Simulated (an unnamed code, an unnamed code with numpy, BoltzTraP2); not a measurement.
## BP: Seebeck coefficient, 300 K against p-type doping, fitted and tested on a withheld row

System: BP, 1 B and 1 P in the cell, space group F-43m. Cell as run: a = 3.209, b = 3.209, c = 3.209 Å, angles 60.0, 60.0, 60.0°, 2 atoms. From the study “BP: band edges, effective masses and transport”.

Method: DFT LDA, scalar-relativistic, plane waves, PAW (unnamed code). Settings shared by all rows: cutoff 420 eV, Gaussian occupations. Semilocal functionals usually give gaps that are too small, and light masses that are too light along with them. The cell is held at the given size, where this functional leaves a pressure of -5.2 GPa; gaps, masses and elastic constants belong to that cell. Without spin–orbit coupling the valence top is threefold; the coupling would split off one band and change the heavy-hole masses.

Boltzmann transport in rigid bands with a constant relaxation time, without phonon drag. Mean of the diagonal.

The table, with one value held back:

```tsv
p-type doping (cm⁻³)	Seebeck coefficient, 300 K (μV/K)
1.000e17	728.1
1.000e18	530.0
3.000e18	436.2
1.000e19	?
3.000e19	246.8
1.000e20	155.9
3.000e20	81.2
1.000e21	37.3
```

Choose a law, fit it, and give the withheld Seebeck coefficient, 300 K (p-type doping = 1.000e19 cm⁻³).

**Law.** For a non-degenerate semiconductor the Seebeck coefficient moves by (k/e) ln 10 = 198 μV/K for each decade of carriers, a straight line in log10 n. Only rows with |S| over 200 μV/K (a picked bound, near the onset of degeneracy) and past any maximum of |S| are used. In symbols, S = c0 + c1 log10 n, with Seebeck coefficient, 300 K in μV/K.

**Fit.** Least squares on 4 rows: the means are 18.2385 for log10 n and 485.275 for the value; the sums about the means are Sxx = 3.18153 and Sxy = -618.461. So c1 = Sxy/Sxx = -194.391 and c0 = 485.275 − c1 × 18.2385 = 4030.68.

```tsv
p-type doping (cm⁻³)	log10 n	computed	fit	computed − fit
1.000e17	17	728.1	726.03	2.07
1.000e18	18	530.0	531.64	-1.64
3.000e18	18.477	436.2	438.92	-2.72
3.000e19	19.477	246.8	244.53	2.27
```

The slope is -194 μV/K a decade, 98 % of the non-degenerate 198.

**Prediction.** At p-type doping = 1.000e19 cm⁻³, log10 n = 19, so the law predicts 337.25 μV/K. The computed value is 335.1 μV/K, 2.15 below the prediction (0.6 % of it). The row lies between fitted rows, so this is an interpolation. The miss is about equal to the rms residual of the fit, 2.21.

Measured cost of this study's runs, whether or not they are used above (unnamed code, LDA, BP, 2 atoms, cutoff 420 eV), all on 4 threads of Arm Neoverse V2, shared host:

| run | k-mesh | dense mesh | runs | wall time |
| --- | --- | --- | --- | --- |
| SCF | 6×6×6 | – | 1 | 0.73 s |
| SCF | 10×10×10 | – | 1 | 0.95 s |
| SCF, dense-mesh levels and bands, from a saved state | 10×10×10 | 24×24×24 | 1 | 2.2 s |
| SCF and states at listed k-points, from a saved state | 10×10×10 | – | 3 | 0.58 to 0.91 s each |

[Launcher and loader lines and one remark on files are left out of these logs.]

[Logs are printed without paths, hosts, clocks, repeated set-up lines and the standing remarks that a program may print on its own settings, such as how far it seeks lower states.]

[Hosts, paths, dates, database ids (printed as entryN), source tags and the programs' standing remarks are cut or masked in the printed files.]
